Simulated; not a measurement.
A series of runs on CO2 (Pa-3).

```yaml
crystal:
  lattice:
    - [5.49707, 0.00000, 0.00000]
    - [0.00000, 5.49707, 0.00000]
    - [0.00000, 0.00000, 5.49707]
  atoms:
    - { symbol: C, position: [0.00000, 0.00000, 0.00000] }
    - { symbol: C, position: [0.50000, 0.00000, 0.50000] }
    - { symbol: C, position: [0.50000, 0.50000, 0.00000] }
    - { symbol: C, position: [0.00000, 0.50000, 0.50000] }
    - { symbol: O, position: [0.12254, 0.12254, 0.12254] }
    - { symbol: O, position: [0.37746, 0.87746, 0.62254] }
    - { symbol: O, position: [0.62254, 0.37746, 0.87746] }
    - { symbol: O, position: [0.87746, 0.62254, 0.37746] }
    - { symbol: O, position: [0.87746, 0.87746, 0.87746] }
    - { symbol: O, position: [0.62254, 0.12254, 0.37746] }
    - { symbol: O, position: [0.37746, 0.62254, 0.12254] }
    - { symbol: O, position: [0.12254, 0.37746, 0.62254] }
```

The cell and positions are those that the Materials Project relaxed with its own functionals (PBE, PBE+U or r2SCAN), kept fixed.

Gaps on one mesh (2×2×2 mesh, 692 empty bands, screening to 150 eV, PAW set soft_1 files) as the start is changed. Program: an electronic-structure code.

```tsv
run	exact-exchange fraction	start gap (eV)	G0W0 gap (eV)
PBE	0	6.871	10.546
PBE with 20 % exact exchange	0.2	8.897	11.247
PBE with 35 % exact exchange	0.35	10.440	11.685
PBE with 50 % exact exchange	0.5	12.003	12.070
PBE with 60 % exact exchange	0.6	13.055	12.303
```

Fit the last column against the exact-exchange fraction by a straight line and predict the withheld run, PBE with 5 % exact exchange (exact-exchange fraction = 0.05). How good is the prediction?

Least squares: the means are x = 0.33 and y = 11.570 eV; Σ(x − x̄)(y − ȳ) = 0.6654 and Σ(x − x̄)² = 0.228, so the slope is 2.918.

G0W0: 10.607 +2.9185 x eV, with an r.m.s. residual of 0.051 eV. It predicts 10.753 eV; the run gave 10.736 eV, a miss of −0.017 eV, 1 % of the range of the series. The miss is well under the scatter of the fit, which is partly luck.

With all rows in place the slope between neighbours lies between +2.329 and +3.815, so the series is no line and its intercept is not to be trusted.

The start's gap rises by 10.31 eV per unit and the G0W0 gap by 2.92 eV, 28 % of it: G0W0 removes part of the dependence on its start, not all.

Limits: not at the basis limit; coarse k mesh.

Measured cost of this study's runs, whether or not they are used above (G0W0, CO2, 12 atoms, k-mesh 2×2×2, cutoff 420 eV, 692 empty bands, screening cutoff 150 eV, contour deformation), all on 1 × NVIDIA H100 80GB HBM3 (shared by up to 6 runs) with 2 threads of AMD EPYC 7R13 (Zen 3), shared host:

| level | runs | wall time |
| --- | --- | --- |
| PBE | 1 | 9 s |
| PBE-type hybrid | 5 | 32 to 39 s each |

[Paths, hosts, dates, memory and timing lines, banners, echoed tables and standing remarks are left out of the program output.]

[Logs are printed without paths, hosts, clocks, repeated set-up lines and the standing remarks that a program may print on its own settings, such as how far it seeks lower states.]

[Runs of the session that timed out or met a known fault of the program may be left out.]

[Cells called generated may have been cut or substituted from an entry of the Crystallography Open Database or the Materials Project.]

[Hosts, paths, dates, database ids (printed as entryN), source tags and the programs' standing remarks are cut or masked in the printed files.]
